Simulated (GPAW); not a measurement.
# Near-edge structure at the Cl K edge of RbCl (Pm-3m), part 3 of 3

How does the Cl K edge of RbCl (Pm-3m) move when the bonds are compressed or stretched?

GPAW 26.7.0; X-ray absorption from dipole matrix elements to empty bands, plane-wave PAW LDA.

So far. Step 4 (Spectrum with FCH, Cl atom 2): The hole costs E(hole) − E(ground) = 2819.99 eV, and the lowest empty level of the hole cell on the spectrum's mesh lies at 6.93 eV, which puts the zero at 2826.92 eV. One term is added: -17.80 eV, since the hole is spin-paired here and a spin-polarised one costs that much less in the free atom (computed apart). The photon energy is then 2809.12 eV.

### Step 8. Spectrum with FCH, Cl atom 2

Shorter bonds are expected to push antibonding states and scattering resonances up, and longer ones down; the cell is scaled to test that.

Changed against the first core-hole run: volume scale from 1 to 0.97.

xas.py

```python
import numpy as np
from ase import Atoms
from ase.parallel import parprint, paropen
from gpaw import GPAW, PW, FermiDirac, Mixer, MixerDif, setup_paths
from gpaw.test import gen
setup_paths.insert(0, '.')
gen('Cl', name='fch1s', xcname='LDA', corehole=(1, 0, 1), write_xml=True)
from gpaw.mpi import world
world.barrier()

atoms = Atoms('Rb4Cl4',
    cell=[[3.70221964, 3.70221964, 3.70221964],
     [-3.70221964, 3.70221964, -3.70221964],
     [-3.70221964, -3.70221964, 3.70221964]],
    scaled_positions=[[0, 0, 0],
     [0, 0.5, 0.5],
     [0.5, 0, 0.5],
     [0.5, 0.5, 0],
     [0.5, 0, 0],
     [0.5, 0.5, 0.5],
     [0, 0, 0.5],
     [0, 0.5, 0]],
    pbc=True)
atoms.calc = calc = GPAW(legacy_gpaw=True, mode=PW(430), xc='LDA', setups={4: 'fch1s'},
    kpts={'size': (4, 4, 4), 'gamma': True}, occupations=FermiDirac(0.02),
    charge=0, mixer=Mixer(0.1, 5, 50), maxiter=150,
    convergence={'density': 0.0001}, txt='scf.txt')
energy = atoms.get_potential_energy() + calc.get_reference_energy()
ef = calc.get_fermi_level()
out = dict(energy=energy, fermi=ef, forces=atoms.get_forces().tolist())
parprint(f'all-electron energy {energy:.4f} eV, Fermi level {ef:.4f} eV')
ev = np.array([[calc.get_eigenvalues(k, s) for k in range(len(calc.get_ibz_k_points()))] for s in range(calc.get_number_of_spins())])
out['homo'], out['lumo'], out['counts'] = ev[ev < ef].max(), ev[ev > ef].min(), sorted(set((ev < ef).sum((0, 2)).tolist()))
out['filled'] = (ev[:, 0] < ef).sum(1).tolist()

from ase.units import Ha
from gpaw.xas import dipole_matrix_elements
nb = int(calc.get_number_of_electrons() / 2) + 123
top, nb = nb, nb + 8 + nb // 12
nscf = calc.fixed_density(kpts={'size': (5, 5, 5), 'gamma': True}, nbands=nb,
    convergence={'bands': top, 'eigenstates': 1e-5}, maxiter=60, txt='nscf.txt')
cell = atoms.cell.array
ops = [cell.T @ U.T @ np.linalg.inv(cell.T) for U in nscf.wfs.kd.symmetry.op_scc]
filled = [32]  # bands filled in the ground state, by spin
E = np.arange(-6, 34, 0.1)
fwhm = np.interp(E, [4, 25], [0.9, 3.5])
Y, X, zero, highest = 0, 0, 1e9, 1e9
for spin in range(nscf.get_number_of_spins()):
    wfs = nscf.wfs
    A = dipole_matrix_elements(wfs.setups[4])
    eps = np.zeros((wfs.kd.nibzkpts, nb))
    d = np.zeros((3, A.shape[1], wfs.kd.nibzkpts, nb), complex)
    for kpt in wfs.kpt_u:
        if kpt.s == spin and 4 in kpt.P_ani:
            eps[kpt.k] = kpt.eps_n * Ha
            d[:, :, kpt.k] = (kpt.weight * wfs.nspins / 2) ** 0.5 * np.inner(A, kpt.P_ani[4])
    world.sum(eps)
    world.sum(d)
    T = np.einsum('amkn,bmkn->abkn', d, d.conj()).real
    T = sum(np.einsum('ai,ijkn,bj->abkn', R, T, R) for R in ops) / len(ops)
    empty = np.ones_like(eps, bool) & (np.arange(nb) >= filled[spin])
    zero, highest = min(zero, eps[empty].min()), min(highest, eps[:, top - 1].min())
    lines = [(eps, T, empty)] if spin == 0 else lines + [(eps, T, empty)]
for eps, T, empty in lines:
    f = np.einsum('aakn->akn', T).reshape(3, -1)
    x = eps.ravel() - zero
    w = np.interp(x, E, fwhm) / 2.35482
    g = np.exp(-0.5 * ((E[:, None] - x) / w) ** 2) / (w * (2 * np.pi) ** 0.5)
    Y = Y + (f * empty.ravel()) @ g.T
    X = X + (f * ~empty.ravel()) @ g.T
out.update(E=E.round(2).tolist(), xas=Y.tolist(), xes=X.tolist(), zero=zero, valid=highest - zero, nk=len(eps), nb=nb)
for i in range(0, len(E), 10):
    parprint(f'{E[i]:7.2f}', *(f'{v:10.3e}' for v in Y[:, i]))
import json
with paropen('out.json', 'w') as f:
    json.dump(out, f)
```

Command:

```sh
$ OMP_NUM_THREADS=1 mpirun -n 2 gpaw python xas.py
```

Numbers of over 12 decimals in the logs are rounded to 6 here.

Output:

```text
Input parameters:
  convergence: {density: 0.0001}
  kpts: {gamma: True,
         size: (4, 4, 4)}
  maxiter: 150
  mixer: {backend: pulay,
          beta: 0.1,
          method: separate,
          nmaxold: 5,
          weight: 50}
  mode: {ecut: 430.0,
         name: pw}
  occupations: {fixmagmom: False,
                name: fermi-dirac,
                width: 0.02}
  setups: {4: fch1s}

Initialize ...

[...]
*p    :     0.179039
*d    :     0.000000
--------------------------------

Diagonalizing with gridspacing h=0.050

state   all-electron     PAW
-------------------------------
3s:      -1.303438    -1.304343
3p:      -0.820961    -0.822054
*d:                   -0.151956
*f:                   -0.015229
-------------------------------
all-electron energy -371312.5687 eV, Fermi level 4.6522 eV
[...]
32.00  1.375e-06  1.375e-06  1.375e-06
  33.00  1.504e-06  1.504e-06  1.504e-06
[key lines of the parts left out:]
Converged after 13 iterations.
Dipole moment: (0.000000, 0.000000, 0.000000) |e|*Ang
Free energy:    -45.092253
Fermi level: 4.65219
```

Elapsed: 2.8 min, on 2 MPI ranks of Arm Neoverse V1, shared host; peak memory 0.41 GiB; 5.5 min of CPU time.

```csv
E (eV),first run,this run
-2.0,0.00,0.00
-1.0,0.00,0.00
0.0,0.01,0.02
1.0,0.21,0.26
2.0,1.26,1.26
3.0,1.71,1.65
4.0,1.72,1.86
5.0,2.11,2.02
6.0,1.62,1.53
7.0,0.64,0.78
8.0,0.35,0.42
9.0,0.61,0.50
10.0,0.67,0.68
11.0,0.46,0.55
12.0,0.60,0.58
13.0,0.83,0.78
14.0,0.90,0.90
15.0,0.94,0.96
16.0,0.98,0.97
17.0,1.15,1.06
18.0,1.37,1.27
19.0,1.35,1.36
20.0,1.13,1.21
21.0,0.94,0.98
22.0,0.82,0.82
23.0,0.84,0.82
24.0,0.99,0.94
25.0,1.13,1.07
26.0,1.15,1.15
27.0,1.08,1.15
28.0,0.95,1.05
```

This run also has another mesh (5×5×5 against 4×4×4), so the 7 % r.m.s. difference can't be laid on the changed setting alone. The highest intensity below 16 eV goes from 4.8 eV (2.13) to 5.3 eV (2.11).

The photon energy of the zero moves by +0.14 eV.

### Step 9. Reference energy of the supercell

The cell changes for the next run, so it gets a reference energy of its own.

The cell differs from the one that the last finished run ended in (a 6.412 → 6.605 Å, b 6.412 → 6.605 Å, c 6.412 → 6.605 Å).

scf.py

```python
import numpy as np
from ase import Atoms
from ase.parallel import parprint, paropen
from gpaw import GPAW, PW, FermiDirac, Mixer, MixerDif, setup_paths
from gpaw.test import gen
setup_paths.insert(0, '.')
gen('Cl', name='nch1s', xcname='LDA', corehole=(1, 0, 0), write_xml=True)
from gpaw.mpi import world
world.barrier()

atoms = Atoms('Rb4Cl4',
    cell=[[3.81335196, 3.81335196, 3.81335196],
     [-3.81335196, 3.81335196, -3.81335196],
     [-3.81335196, -3.81335196, 3.81335196]],
    scaled_positions=[[0, 0, 0],
     [0, 0.5, 0.5],
     [0.5, 0, 0.5],
     [0.5, 0.5, 0],
     [0.5, 0, 0],
     [0.5, 0.5, 0.5],
     [0, 0, 0.5],
     [0, 0.5, 0]],
    pbc=True)
atoms.calc = calc = GPAW(legacy_gpaw=True, mode=PW(430), xc='LDA', setups={4: 'nch1s'},
    kpts={'size': (4, 4, 4), 'gamma': True}, occupations=FermiDirac(0.02),
    charge=0, mixer=Mixer(0.1, 5, 50), maxiter=150,
    convergence={'density': 0.0001}, txt='scf.txt')
energy = atoms.get_potential_energy() + calc.get_reference_energy()
ef = calc.get_fermi_level()
out = dict(energy=energy, fermi=ef, forces=atoms.get_forces().tolist())
parprint(f'all-electron energy {energy:.4f} eV, Fermi level {ef:.4f} eV')
ev = np.array([[calc.get_eigenvalues(k, s) for k in range(len(calc.get_ibz_k_points()))] for s in range(calc.get_number_of_spins())])
out['homo'], out['lumo'], out['counts'] = ev[ev < ef].max(), ev[ev > ef].min(), sorted(set((ev < ef).sum((0, 2)).tolist()))
out['filled'] = (ev[:, 0] < ef).sum(1).tolist()
import json
with paropen('out.json', 'w') as f:
    json.dump(out, f)
```

Command:

```sh
$ OMP_NUM_THREADS=1 mpirun -n 2 gpaw python scf.py
```

Output:

```text
Input parameters:
  convergence: {density: 0.0001}
  kpts: {gamma: True,
         size: (4, 4, 4)}
  maxiter: 150
  mixer: {backend: pulay,
          beta: 0.1,
          method: separate,
          nmaxold: 5,
          weight: 50}
  mode: {ecut: 430.0,
         name: pw}
  occupations: {fixmagmom: False,
                name: fermi-dirac,
                width: 0.02}
  setups: {4: nch1s}

Initialize ...

[...]
3s(2) :    -0.760282     1.143215
*s    :     0.239718
3p(5) :    -0.319739     1.008389
*p    :     0.680261
*d    :     0.000000
--------------------------------

Diagonalizing with gridspacing h=0.050

state   all-electron     PAW
-------------------------------
3s:      -0.760282    -0.760987
3p:      -0.319739    -0.320416
*d:                    0.046341
*f:                    0.076040
-------------------------------
all-electron energy -374132.4102 eV, Fermi level 3.6145 eV
[key lines of the parts left out:]
Converged after 13 iterations.
Dipole moment: (0.000000, 0.000000, 0.000000) |e|*Ang
Free energy:    -28.864865
Fermi level: 3.61453
```

The job ended after 20 s (2 MPI ranks; peak memory 0.24 GiB; 40 s of CPU time).

Reference energy: -374132.410 eV with the cores included.

### Step 10. Spectrum with FCH, Cl atom 2

Shorter bonds are expected to push antibonding states and scattering resonances up, and longer ones down; the cell is scaled to test that.

Changed against the first core-hole run: volume scale from 1 to 1.06.

Changes to xas.py since step 8:

```diff
@@ -11,5 +11,5 @@
 atoms = Atoms('Rb4Cl4',
-    cell=[[3.70221964, 3.70221964, 3.70221964],
-     [-3.70221964, 3.70221964, -3.70221964],
-     [-3.70221964, -3.70221964, 3.70221964]],
+    cell=[[3.81335196, 3.81335196, 3.81335196],
+     [-3.81335196, 3.81335196, -3.81335196],
+     [-3.81335196, -3.81335196, 3.81335196]],
     scaled_positions=[[0, 0, 0],
@@ -37,5 +37,5 @@
 from gpaw.xas import dipole_matrix_elements
-nb = int(calc.get_number_of_electrons() / 2) + 123
+nb = int(calc.get_number_of_electrons() / 2) + 135
 top, nb = nb, nb + 8 + nb // 12
-nscf = calc.fixed_density(kpts={'size': (5, 5, 5), 'gamma': True}, nbands=nb,
+nscf = calc.fixed_density(kpts={'size': (4, 4, 4), 'gamma': True}, nbands=nb,
     convergence={'bands': top, 'eigenstates': 1e-5}, maxiter=60, txt='nscf.txt')
```

Command:

```sh
$ OMP_NUM_THREADS=1 mpirun -n 2 gpaw python xas.py
```

Output:

```text
Input parameters:
  convergence: {density: 0.0001}
  kpts: {gamma: True,
         size: (4, 4, 4)}
  maxiter: 150
  mixer: {backend: pulay,
          beta: 0.1,
          method: separate,
          nmaxold: 5,
          weight: 50}
  mode: {ecut: 430.0,
         name: pw}
  occupations: {fixmagmom: False,
                name: fermi-dirac,
                width: 0.02}
  setups: {4: fch1s}

Initialize ...

[...]
*p    :     0.179039
*d    :     0.000000
--------------------------------

Diagonalizing with gridspacing h=0.050

state   all-electron     PAW
-------------------------------
3s:      -1.303438    -1.304343
3p:      -0.820961    -0.822054
*d:                   -0.151956
*f:                   -0.015229
-------------------------------
all-electron energy -371311.9766 eV, Fermi level 3.7150 eV
[...]
32.00  1.722e-06  1.722e-06  1.722e-06
  33.00  1.881e-06  1.881e-06  1.881e-06
[key lines of the parts left out:]
Converged after 14 iterations.
Dipole moment: (0.000000, 0.000000, 0.000000) |e|*Ang
Free energy:    -44.500178
Fermi level: 3.71498
```

It took 2.5 min on 2 MPI ranks; peak memory 0.4 GiB.

```csv
E (eV),first run,this run
-2.0,0.00,0.00
-1.0,0.00,0.00
0.0,0.01,0.01
1.0,0.21,0.17
2.0,1.26,1.17
3.0,1.71,1.71
4.0,1.72,1.63
5.0,2.11,2.19
6.0,1.62,1.53
7.0,0.64,0.48
8.0,0.35,0.32
9.0,0.61,0.66
10.0,0.67,0.64
11.0,0.46,0.44
12.0,0.60,0.63
13.0,0.83,0.80
14.0,0.90,0.92
15.0,0.94,1.01
16.0,0.98,1.09
17.0,1.15,1.32
18.0,1.37,1.45
19.0,1.35,1.27
20.0,1.13,1.03
21.0,0.94,0.87
22.0,0.82,0.84
23.0,0.84,0.95
24.0,0.99,1.09
25.0,1.13,1.13
26.0,1.15,1.07
27.0,1.08,0.96
28.0,0.95,0.85
```

The scaled spectrum changes by 8 % r.m.s. The highest intensity below 16 eV goes from 4.8 eV (2.13) to 4.9 eV (2.20).

The photon energy of the zero moves by -0.27 eV.

### Step 11. The volumes side by side

```csv
volume,nearest distance (Å),shift of the zero (eV),maximum 1 (eV above own zero),maximum 2 (eV above own zero),maximum 3 (eV above own zero)
0.94,3.173,+0.30,5.3,10.1,19.2
0.97,3.206,+0.14,5.3,10.0,18.9
1,3.239,+0.00,4.8,9.6,18.4
1.06,3.302,-0.27,4.9,9.5,17.9
```

The curves, each shifted by its zero's change so that they share one photon-energy axis, counted from the zero at V × 1:

```csv
E (eV),V × 0.94,V × 0.97,V × 1,V × 1.06
-2.0,0.00,0.00,0.00,0.00
-1.0,0.00,0.00,0.00,0.00
0.0,0.00,0.01,0.01,0.04
1.0,0.15,0.19,0.21,0.32
2.0,1.02,1.13,1.26,1.47
3.0,1.52,1.62,1.71,1.57
4.0,1.81,1.79,1.72,1.94
5.0,1.77,1.94,2.11,2.14
6.0,1.83,1.66,1.62,1.14
7.0,1.12,0.90,0.64,0.36
8.0,0.52,0.43,0.35,0.40
9.0,0.44,0.47,0.61,0.71
10.0,0.63,0.67,0.67,0.56
11.0,0.62,0.58,0.46,0.47
12.0,0.55,0.56,0.60,0.69
13.0,0.71,0.75,0.83,0.83
14.0,0.88,0.88,0.90,0.95
15.0,0.93,0.95,0.94,1.02
16.0,0.95,0.97,0.98,1.14
17.0,0.97,1.04,1.15,1.38
18.0,1.12,1.24,1.37,1.43
19.0,1.31,1.36,1.35,1.20
20.0,1.31,1.25,1.13,0.98
21.0,1.11,1.01,0.94,0.84
22.0,0.89,0.83,0.82,0.85
23.0,0.79,0.81,0.84,0.99
24.0,0.85,0.92,0.99,1.11
25.0,0.98,1.05,1.13,1.12
26.0,1.10,1.14,1.15,1.04
27.0,1.18,1.16,1.08,0.93
28.0,1.15,1.07,0.95,0.83
```

### Step 12. What came out

```
absorber and edge                               : Cl K, atom 2 of the ground-state input (counted from 1)
surroundings                                    : 8 Rb at 3.24 Å (cubic, site symmetry m-3m)
highest intensity below 16 eV                   : 4.8 eV above the zero, height 2.13
photon energy of the zero, with the added terms : 2809.1 eV (raw 2826.9 eV; LDA puts this hole about 10 eV below PBE, itself good to a few eV)
```

From V × 0.94 to V × 1.06 the nearest distance grows by 0.130 Å and the zero moves by -0.56 eV. Above their own zero, the maxima move from 5.3 to 4.9 eV, from 10.1 to 9.5 eV and from 19.2 to 17.9 eV. The one highest in energy moves most, in the direction that the rule ΔE·R² ≈ constant for scattering resonances gives. The meshes differ between volumes, which adds to the changes. The Cl K edge of atom 2, with 8 Rb at 3.24 Å (cubic, site symmetry m-3m), has its highest intensity of the first 16 eV at 4.8 eV above the zero, near 2814 eV in photon energy (LDA puts this hole about 10 eV below PBE, itself good to a few eV), 2.1 times the mean level of the first 20 eV (Gaussian full width 0.9 eV up to 4 eV, rising linearly to 3.5 eV at 25 eV). The mesh is coarse (0.30 Å⁻¹ between points), so small maxima may be mesh ripples. Lifetime broadening is put in by hand, and intensities beyond about 20 eV depend on it and on the partial waves. The structure is a published determination, not relaxed.

[Banner, clock and machine lines of the logs are left out without a mark of their own.]

[Logs are printed without paths, hosts, clocks, repeated set-up lines and the standing remarks that a program may print on its own settings, such as how far it seeks lower states.]

[Hosts, paths, dates, database ids (printed as entryN), source tags and the programs' standing remarks are cut or masked in the printed files.]

[Lists of maxima count a maximum above −3 eV only where it reaches 4 % of the highest in the window and stands out from its surroundings by 2 % of it (1.5 % where it reaches 55 %); shoulders and weaker maxima are passed over, and of the rest the first, up to two pre-edge ones and the few strongest are named.]
